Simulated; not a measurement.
# Mg_i (void) (0) in a 54-atom cell of ZnS (F-43m)

Wanted: the geometry of Mg_i (void) at charge 0 in ZnS (F-43m), and the states that it brings. We take a cell of 54 host atoms with 1 Mg put in.

Program: an electronic-structure code. Level of theory: plane-wave PAW DFT, r2SCAN; relaxation and single points of a defect supercell. Results are calculated unless marked as measured.

### 1. Set-up

The cell holds 55 atoms: 27 Zn, 27 S and 1 Mg. Its edges and angles: a = 11.435 Å, b = 11.435 Å, c = 11.435 Å, α = 60.0°, β = 60.0°, γ = 60.0°. It derives from ZnS (space group F-43m). Nearest the centre at fractional (0.083, 0.750, 0.750): Mg55 at 0.00 Å, Zn17 at 2.33 Å, Zn13 at 2.33 Å, Zn5 at 2.33 Å, Zn35 at 2.33 Å, S52 at 2.70 Å, S48 at 2.70 Å, S54 at 2.70 Å.

Screening for the image-charge correction: ε∞ = 6.09, ε0 = 9.21, computed on the host (DFPT, PBEsol, on the r2SCAN cell), and a cell off the functional's own equilibrium shifts the ionic part.

The cell's shortest repeat is 11.4 Å.

### 2. Relaxing the atoms, r2SCAN

Each atom starts 0.05 Å or so off its site in a random direction: a symmetric start keeps its symmetry, and would miss off-centre moves and Jahn–Teller distortions. Forces are taken at one point at (¼, ¼, ¼).

Contents of q0.relax/input.yaml:

```yaml
crystal:
  lattice:
    - [0.0, 8.08548368, 8.08548368]
    - [8.08548368, 0.0, 8.08548368]
    - [8.08548368, 8.08548368, 0.0]
  atoms:
    - { symbol: Zn, position: [0.0, 0.0, 0.0] }
    - { symbol: S, position: [0.25, 0.25, 0.25] }
    - { symbol: Zn, position: [0.0, 0.0, 0.33333333] }
    - { symbol: S, position: [0.25, 0.25, 0.58333333] }
    - { symbol: Zn, position: [0.0, 0.0, 0.66666667] }
    - { symbol: S, position: [0.25, 0.25, 0.91666667] }
    - { symbol: Zn, position: [0.0, 0.33333333, 0.0] }
    - { symbol: S, position: [0.25, 0.58333333, 0.25] }
    - { symbol: Zn, position: [0.0, 0.33333333, 0.33333333] }
    - { symbol: S, position: [0.25, 0.58333333, 0.58333333] }
    - { symbol: Zn, position: [0.0, 0.33333333, 0.66666667] }
    - { symbol: S, position: [0.25, 0.58333333, 0.91666667] }
    - { symbol: Zn, position: [0.0, 0.66666667, 0.0] }
    - { symbol: S, position: [0.25, 0.91666667, 0.25] }
    - { symbol: Zn, position: [0.0, 0.66666667, 0.33333333] }
    - { symbol: S, position: [0.25, 0.91666667, 0.58333333] }
    - { symbol: Zn, position: [0.0, 0.66666667, 0.66666667] }
    - { symbol: S, position: [0.25, 0.91666667, 0.91666667] }
    - { symbol: Zn, position: [0.33333333, 0.0, 0.0] }
    - { symbol: S, position: [0.58333333, 0.25, 0.25] }
    - { symbol: Zn, position: [0.33333333, 0.0, 0.33333333] }
    - { symbol: S, position: [0.58333333, 0.25, 0.58333333] }
    - { symbol: Zn, position: [0.33333333, 0.0, 0.66666667] }
    - { symbol: S, position: [0.58333333, 0.25, 0.91666667] }
    - { symbol: Zn, position: [0.33333333, 0.33333333, 0.0] }
    - { symbol: S, position: [0.58333333, 0.58333333, 0.25] }
    - { symbol: Zn, position: [0.33333333, 0.33333333, 0.33333333] }
    - { symbol: S, position: [0.58333333, 0.58333333, 0.58333333] }
    - { symbol: Zn, position: [0.33333333, 0.33333333, 0.66666667] }
    - { symbol: S, position: [0.58333333, 0.58333333, 0.91666667] }
    - { symbol: Zn, position: [0.33333333, 0.66666667, 0.0] }
    - { symbol: S, position: [0.58333333, 0.91666667, 0.25] }
    - { symbol: Zn, position: [0.33333333, 0.66666667, 0.33333333] }
    - { symbol: S, position: [0.58333333, 0.91666667, 0.58333333] }
    - { symbol: Zn, position: [0.33333333, 0.66666667, 0.66666667] }
    - { symbol: S, position: [0.58333333, 0.91666667, 0.91666667] }
    - { symbol: Zn, position: [0.66666667, 0.0, 0.0] }
    - { symbol: S, position: [0.91666667, 0.25, 0.25] }
    - { symbol: Zn, position: [0.66666667, 0.0, 0.33333333] }
    - { symbol: S, position: [0.91666667, 0.25, 0.58333333] }
    - { symbol: Zn, position: [0.66666667, 0.0, 0.66666667] }
    - { symbol: S, position: [0.91666667, 0.25, 0.91666667] }
    - { symbol: Zn, position: [0.66666667, 0.33333333, 0.0] }
    - { symbol: S, position: [0.91666667, 0.58333333, 0.25] }
    - { symbol: Zn, position: [0.66666667, 0.33333333, 0.33333333] }
    - { symbol: S, position: [0.91666667, 0.58333333, 0.58333333] }
    - { symbol: Zn, position: [0.66666667, 0.33333333, 0.66666667] }
    - { symbol: S, position: [0.91666667, 0.58333333, 0.91666667] }
    - { symbol: Zn, position: [0.66666667, 0.66666667, 0.0] }
    - { symbol: S, position: [0.91666667, 0.91666667, 0.25] }
    - { symbol: Zn, position: [0.66666667, 0.66666667, 0.33333333] }
    - { symbol: S, position: [0.91666667, 0.91666667, 0.58333333] }
    - { symbol: Zn, position: [0.66666667, 0.66666667, 0.66666667] }
    - { symbol: S, position: [0.91666667, 0.91666667, 0.91666667] }
    - { symbol: Mg, position: [0.083333, 0.75, 0.75] }
  host:
    repeats: [3, 3, 3]
    atoms:
      - { symbol: Zn, position: [0.0, 0.0, 0.0] }
      - { symbol: S, position: [0.75, 0.75, 0.75] }
basis:
  ecutwfc: 500
  xc_grid: 2
hamiltonian:
  xc: r2scan
  pseudopotentials: { kind: paw, paw: { folder: soft_1 } }
kpoints:
  mp_grid: { grid: [1, 1, 1], shift: [0.25, 0.25, 0.25] }
scf:
  occupations: { method: fixed }
  max_iter: 60
output:
  forces: true
  charged_corrections:
    epsilon: 6.09
    static_epsilon: 9.21
    defect_position: [0.083333, 0.75, 0.75]
relax:
  f_tol: 0.02
  max_steps: 80
  random_displacement: { amplitude: 0.05, seed: 8751 }
checkpoint:
  write: "../q0.relax.run"
  compress: false
  write_wavefunctions: true
  write_every: 100000
```

The run is started by

```sh
> dft run input.yaml --threads 4 --pin off --max-ram 15073MiB --backend cpu --events-out ev --progress --plain --runs-dir out
```

Numbers of over 12 decimals in the logs are rounded to 6 here.

The log of the run:

```text
[... repeated set-up lines and file paths are left out, and long positions are rounded to six places ...]
Engine: dft, aarch64-unknown-linux-gnu
Pseudopotentials: kind: paw
Pseudopotential: Zn, paw, valence charge 12, recommended cutoff 500 eV (meta_gga), soft_1/Zn.paw
Pseudopotential: S, paw, valence charge 6, recommended cutoff 500 eV (meta_gga), soft_1/S.paw
Pseudopotential: Mg, paw, valence charge 10, recommended cutoff 500 eV (meta_gga), soft_1/Mg.paw
Functional definition: r2SCAN
  parameter k0 = 0.174
  parameter k1 = 0.065
  parameter a1 = 4.9479
  exchange = r2scan_x(k0 = k0, k1 = k1, a1 = a1)
  correlation = r2scan_c
Crystal: 55 atoms, lattice volume = 1057.178 Å³
Basis set: ecut = 500 eV, 26813 PW (Γ), exchange–correlation on 180×180×180 points (8 copies of the dense FFT grid, shifted against one another)
Bands: 303, of which v1, the nominal top of the filled ones, is band 248 counted from 1 (247 counted from 0)
Symmetry: 1 space group operations
k-points: 1
Non-local potential: Zn, projectors of the file, l = 0: 2, l = 1: 2, l = 2: 3, l = 3: 1
Non-local potential: S, projectors of the file, l = 0: 2, l = 1: 2, l = 2: 1
Non-local potential: Mg, projectors of the file, l = 0: 3, l = 1: 2, l = 2: 1
PAW form: soft (Blöchl's): semilocal exchange-correlation on the pseudo side does not see the compensation charge
PAW frozen core: Zn, regenerated for the run's functional (the file was generated under x = pbe(κ = 0.804, μ = 0.219515), c = pbe(β = 0.066725))
PAW frozen core: S, regenerated for the run's functional (the file was generated under x = pbe(κ = 0.804, μ = 0.219515), c = pbe(β = 0.066725))
PAW frozen core: Mg, regenerated for the run's functional (the file was generated under x = pbe(κ = 0.804, μ = 0.219515), c = pbe(β = 0.066725))
PAW one-centre angular grid: Zn, 590 points (default); XC on 160 Gauss nodes
PAW one-centre angular grid: S, 302 points (default); XC on 160 Gauss nodes
PAW one-centre angular grid: Mg, 302 points (default); XC on 224 Gauss nodes
Initial density: superposition of atomic densities (chi_scale 0.1, normalization cell, long waves kept (reshape's long-wave potential 0.17 eV rms))
Initial wavefunctions: pseudopotential atomic-orbital guess
Functional: x = r2scan, c = r2scan; τ floored in thin density (d = 2e-4 eV/Å³)
SCF iter   1: F=—  HF=-116223.468361 eV  |F-HF|=—  |Δ(HF+E_count)|=         —  Δρ=5.24e-2  dr2=1.96e1  dr2_τ=4.34e-1  ethr=3.10e-3  ⟨swp⟩=6.0  Hψ=1188  notcnv=0  defer=53
preconditioner: auto → Resta (q_TF=auto, 2.405 Å⁻¹)  ε∞=5.5  [insulator: Δε(μ)=0.773 eV  Ē_g=11.927 eV  n_scr=258 (ndim 8)  ℏωp=25.2 eV  f_vac=0.000  ε∞_Penn≈5.5]
SCF iter   2: F=—  HF=-116221.216629 eV  |F-HF|=—  |Δ(HF+E_count)|=    2.25e0  Δρ=1.87e-2  dr2=3.45e0  dr2_τ=4.28e-2  ethr=3.10e-3  ⟨swp⟩=3.0  Hψ=557  notcnv=0  defer=50
SCF iter   3: F=—  HF=-116221.409156 eV  |F-HF|=—  |Δ(HF+E_count)|=   1.93e-1  Δρ=1.30e-2  dr2=1.17e0  dr2_τ=1.39e-2  ethr=6.95e-4  ⟨swp⟩=3.0  Hψ=476  notcnv=0  defer=53
SCF iter   4: F=—  HF=-116221.292011 eV  |F-HF|=—  |Δ(HF+E_count)|=   1.17e-1  Δρ=3.76e-3  dr2=1.13e-1  dr2_τ=1.66e-3  ethr=2.36e-4  ⟨swp⟩=3.0  Hψ=474  notcnv=0  defer=53
SCF iter   5: F=—  HF=-116221.317667 eV  |F-HF|=—  |Δ(HF+E_count)|=   2.57e-2  Δρ=7.85e-4  dr2=7.28e-3  dr2_τ=1.56e-4  ethr=2.28e-5  ⟨swp⟩=2.0  Hψ=550  notcnv=0  defer=53
SCF iter   6: F=—  HF=-116221.320384 eV  |F-HF|=—  |Δ(HF+E_count)|=   2.72e-3  Δρ=6.11e-4  dr2=2.17e-3  dr2_τ=2.79e-5  ethr=1.47e-6  ⟨swp⟩=2.0  Hψ=499  notcnv=0  defer=53
SCF iter   7: F=—  HF=-116221.319567 eV  |F-HF|=—  |Δ(HF+E_count)|=   8.17e-4  Δρ=2.17e-4  dr2=3.99e-4  dr2_τ=5.51e-6  ethr=4.38e-7  ⟨swp⟩=2.0  Hψ=472  notcnv=0  defer=53
SCF iter   8: F=—  HF=-116221.319716 eV  |F-HF|=—  |Δ(HF+E_count)|=   1.49e-4  Δρ=4.73e-5  dr2=3.80e-5  dr2_τ=2.36e-6  ethr=8.05e-8  ⟨swp⟩=2.0  Hψ=470  notcnv=0  defer=53
SCF iter   9: F=-116221.319720 eV  HF=-116221.319719 eV  |F-HF|=6.62e-7  |Δ(HF+E_count)|=   3.41e-6  Δρ=2.44e-5  dr2=3.63e-6  dr2_τ=7.04e-8  ethr=2.02e-9  ⟨swp⟩=5.0  Hψ=1263  notcnv=0
SCF 1 converged in 9 iterations: F = -116221.319720 eV  dr2 = 3.63e-6
  greatest PAW one-centre occupation: 1.000 electrons in one spin orbital (limit 2), on the Mg atom at site 54 (counted from 0), in its partial waves of l = 0
relax step   1: F+E_penalty+E_count = -116221.31972002 eV  Δ(F+E_penalty+E_count) = +0.000e0 eV  max|allowed force component| = 2.068e0 eV/Å  Δτ_max = 0.0000 Å  (9 SCF iters, dr2 threshold 1.00e-5 eV, accepted)
[... the SCF cycles and remarks between the steps are left out from here to the last step ...]
relax step   2: F+E_penalty+E_count = -116222.54683630 eV  Δ(F+E_penalty+E_count) = -1.227e0 eV  max|allowed force component| = 1.179e0 eV/Å  Δτ_max = 0.1163 Å  (6 SCF iters, dr2 threshold 1.00e-4 eV, accepted)
relax step   3: F+E_penalty+E_count = -116223.15744157 eV  Δ(F+E_penalty+E_count) = -6.106e-1 eV  max|allowed force component| = 1.327e-1 eV/Å  Δτ_max = 0.1592 Å  (6 SCF iters, dr2 threshold 8.69e-5 eV, accepted)
relax step   4: F+E_penalty+E_count = -116223.16642858 eV  Δ(F+E_penalty+E_count) = -8.987e-3 eV  max|allowed force component| = 4.955e-2 eV/Å  Δτ_max = 0.0450 Å  (7 SCF iters, dr2 threshold 1.10e-6 eV, accepted)
relax step   5: F+E_penalty+E_count = -116223.16875035 eV  Δ(F+E_penalty+E_count) = -2.322e-3 eV  max|allowed force component| = 2.197e-2 eV/Å  Δτ_max = 0.0132 Å  (7 SCF iters, accepted)
SCF iter   1: F=—  HF=-116223.167717 eV  |F-HF|=—  |Δ(HF+E_count)|=         —  Δρ=1.83e-4  dr2=2.21e-4  dr2_τ=8.92e-4  ethr=5.37e-7  ⟨swp⟩=5.0  Hψ=752  notcnv=0  defer=53
SCF iter   2: F=—  HF=-116223.168502 eV  |F-HF|=—  |Δ(HF+E_count)|=   7.85e-4  Δρ=9.67e-5  dr2=4.41e-5  dr2_τ=1.69e-6  ethr=4.46e-8  ⟨swp⟩=3.0  Hψ=656  notcnv=0  defer=53
SCF iter   3: F=—  HF=-116223.169163 eV  |F-HF|=—  |Δ(HF+E_count)|=   6.61e-4  Δρ=3.51e-5  dr2=7.57e-6  dr2_τ=2.22e-7  ethr=8.89e-9  ⟨swp⟩=2.0  Hψ=473  notcnv=0  defer=47
SCF iter   4: F=—  HF=-116223.169167 eV  |F-HF|=—  |Δ(HF+E_count)|=   3.37e-6  Δρ=1.81e-5  dr2=2.06e-6  dr2_τ=2.29e-8  ethr=1.53e-9  ⟨swp⟩=2.0  Hψ=504  notcnv=0  defer=47
SCF iter   5: F=—  HF=-116223.169166 eV  |F-HF|=—  |Δ(HF+E_count)|=   8.73e-7  Δρ=4.15e-6  dr2=2.54e-7  dr2_τ=3.40e-9  ethr=4.16e-10  ⟨swp⟩=2.0  Hψ=473  notcnv=0  defer=47
SCF iter   6: F=-116223.169166 eV  HF=-116223.169166 eV  |F-HF|=1.79e-9  |Δ(HF+E_count)|=   5.26e-8  Δρ=1.11e-6  dr2=1.35e-8  dr2_τ=3.17e-10  ethr=2.02e-11  ⟨swp⟩=5.0  Hψ=1263  notcnv=0
SCF 6 converged in 6 iterations: F = -116223.169166 eV  dr2 = 1.35e-8
relax step   6: F+E_penalty+E_count = -116223.16916582 eV  Δ(F+E_penalty+E_count) = -4.155e-4 eV  max|allowed force component| = 5.488e-3 eV/Å  Δτ_max = 0.0034 Å  (6 SCF iters, accepted)
NSCF: frozen V_eff on 1 k-points
the band table was solved once a step of the walk had ended and its energy, with any forces and stress, was formed, with the checks that follow a solve (1326 applications of the Hamiltonian). They found nothing against the state; [...]
iter 1 solved again at ethr=2.73e-12 eV; its pass at ethr=3.10e-3 eV (dr2=1.36e-8 eV) is discarded
SCF iter   1: F=—  HF=-116223.169166 eV  |F-HF|=—  |Δ(HF+E_count)|=         —  Δρ=1.11e-6  dr2=1.35e-8  dr2_τ=3.17e-10  ethr=2.73e-12  ⟨swp⟩=2.0  Hψ=1065  notcnv=0
SCF iter   2: F=-116223.169166 eV  HF=-116223.169166 eV  |F-HF|=6.40e-10  |Δ(HF+E_count)|=   1.57e-9  Δρ=5.23e-7  dr2=4.49e-9  dr2_τ=5.06e-11  ethr=2.73e-12  ⟨swp⟩=3.0  Hψ=772  notcnv=0
SCF 7 converged in 2 iterations: F = -116223.169166 eV  dr2 = 4.49e-9
NSCF: frozen V_eff on 1 k-points
the band table was solved once a step of the walk had ended and its energy, with any forces and stress, was formed, with the checks that follow a solve (905 applications of the Hamiltonian). They found nothing against the state; [...]
SCF converged after 2 iterations
Free energy (F): -116223.169166 eV
Harris-Foulkes:  -116223.169166 eV  (|F-HF|=6.40e-10)
Internal energy: -116223.169166 eV  (E = F + TS)
E sigma→0 (E₀):  -116223.169166 eV
Fermi energy:    8.767560 eV
--- Per-component energies (eV) ---
  E_band       = -309.927029
  E_kinetic    = 6891.616023
  E_local      = -62825.092138  (includes V_loc(G=0)·N_el)
  E_nonlocal   = 23437.386285
  E_hartree    = 23972.810596
  E_xc         = -4188.124376
  E_vxc        = -3838.602687  (∫ρ·V_xc dr)
  E_paw        = -68703.110364  (= ΣΔE_a)
  E_vpaw       = -12107.993042  (= ΣTr[D̂ρ^β])
  E_aug_tail   = 0.001881  (compensation charges beyond the density's cutoff)
  E_vtau       = 187.136007  (kinetic-family band-sum trace: ∫τ·v_τ [+ j·A + Jᵃ·Aᵃ] dr)
  E_ewald      = -34800.736508
  E_core_change = -7.920565  (= ΣΔE_core)
  E_smearing   = -0.000000  (= −TS)
  E_closure    = 0.000000  (closes the sum)
  Σ components = -116223.169166   (vs F -116223.169166, Δ=0.00e0)
--- Forces (eV/Å), atoms counted from 1 ---
  atom   1  Zn    -0.00177724    -0.00094738    -0.00077377
  atom   2  S     -0.00075938     0.00120867    -0.00057759
  [... 2 atoms left out ...]
  atom   5  Zn    -0.00249946     0.00295784     0.00067799
  [... 4 atoms left out ...]
  atom  10  S      0.00096544    -0.00005305    -0.00147554
  [... 2 atoms left out ...]
  atom  13  Zn    -0.00035792    -0.00093843     0.00149164
  [... 2 atoms left out ...]
  atom  16  S      0.00052083     0.00066298    -0.00036790
  atom  17  Zn    -0.00181365    -0.00032232     0.00056370
  [... 17 atoms left out ...]
  atom  35  Zn     0.00252190    -0.00433016     0.00125073
  [... 12 atoms left out ...]
  atom  48  S      0.00018108    -0.00004697     0.00031196
  [... 3 atoms left out ...]
  atom  52  S     -0.00028606    -0.00031076    -0.00168483
  [... 1 atom left out ...]
  atom  54  S      0.00048981     0.00097056    -0.00004123
  atom  55  Mg    -0.00013174    -0.00264680    -0.00549708
  max |Σ_I F_I| component: 7.74e-4 eV/Å
--- Band table (eV) ---
  k-point 0: bands = ["-72.6003", "-37.7074", "-37.7073", "-37.7062", [... 295 left out ...] "13.0017", "13.0024", "13.0802", "13.0806"]
--- Relaxed structure (6 steps of the walk, 6 accepted, 0 SCFs on fresh bases) ---
  F+E_penalty+E_count = -116223.16916582 eV   max|allowed force component| = 5.488e-3 eV/Å
  atoms:
    - { symbol: Zn, position: [0.000675, 0.000224, -0.000218] }
    - { symbol: S, position: [0.250897, 0.250050, 0.249664] }
    [... 2 atoms left out ...]
    - { symbol: Zn, position: [-0.010228, 0.029692, 0.656501] }
    [... 4 atoms left out ...]
    - { symbol: S, position: [0.248350, 0.586139, 0.585722] }
    [... 2 atoms left out ...]
    - { symbol: Zn, position: [-0.010098, 0.656917, 0.029127] }
    [... 2 atoms left out ...]
    - { symbol: S, position: [0.247423, 0.914351, 0.585230] }
    - { symbol: Zn, position: [-0.009585, 0.657536, 0.657119] }
    [... 17 atoms left out ...]
    - { symbol: Zn, position: [0.362745, 0.656651, 0.656601] }
    [... 12 atoms left out ...]
    - { symbol: S, position: [0.919135, 0.586155, 0.914896] }
    [... 3 atoms left out ...]
    - { symbol: S, position: [0.919139, 0.915383, 0.585689] }
    [... 1 atom left out ...]
    - { symbol: S, position: [0.918623, 0.914466, 0.913979] }
    - { symbol: Mg, position: [0.083606, 0.750496, 0.749874] }
```

It took 3.2 min on 4 threads of Arm Neoverse V1, shared host; peak memory 2.8 GiB.

Step by step:

```csv
step,energy less that of the first step (eV),largest force component (eV/Å)
1,0.0000,2.0683
2,-1.2271,1.1794
3,-1.8377,0.1327
4,-1.8467,0.0495
5,-1.8490,0.0220
6,-1.8494,0.0055
```

The atoms that moved most (Å, from the sites as typed, ahead of the random displacement, the mean shift of all atoms taken out):

```csv
atom,dx,dy,dz,length
Zn35,-0.163,0.159,0.156,0.276
Zn5,0.158,-0.162,0.156,0.275
Zn13,0.156,0.156,-0.162,0.274
Zn17,-0.151,-0.152,-0.152,0.263
S28,-0.075,0.086,0.086,0.143
S40,0.085,-0.075,0.086,0.142
S44,0.085,0.085,-0.074,0.141
S46,-0.074,-0.074,-0.073,0.128
```

The largest force component ends at 0.0055 eV/Å, within the tolerance of 0.02 eV/Å. The energy fell by 1.85 eV, counted from the randomly displaced start.

Neighbours of Mg55 at the end:

```csv
atom,distance (Å)
Zn17,2.604
Zn35,2.606
Zn5,2.607
Zn13,2.607
S16,2.649
S12,2.652
S54,2.653
S10,2.656
S52,2.657
S48,2.659
```

[end of part 1 of 2]

[Logs are printed without paths, hosts, clocks, repeated set-up lines and the standing remarks that a program may print on its own settings, such as how far it seeks lower states.]

[Hosts, paths, dates, database ids (printed as entryN), source tags and the programs' standing remarks are cut or masked in the printed files.]

[A defect's name tells the site on which it was built; relaxed atoms can leave that site.]

[For some hosts the program warned that the k-mesh of the response run may be too coarse for force constants and the static dielectric constant; such warnings are not shown here.]
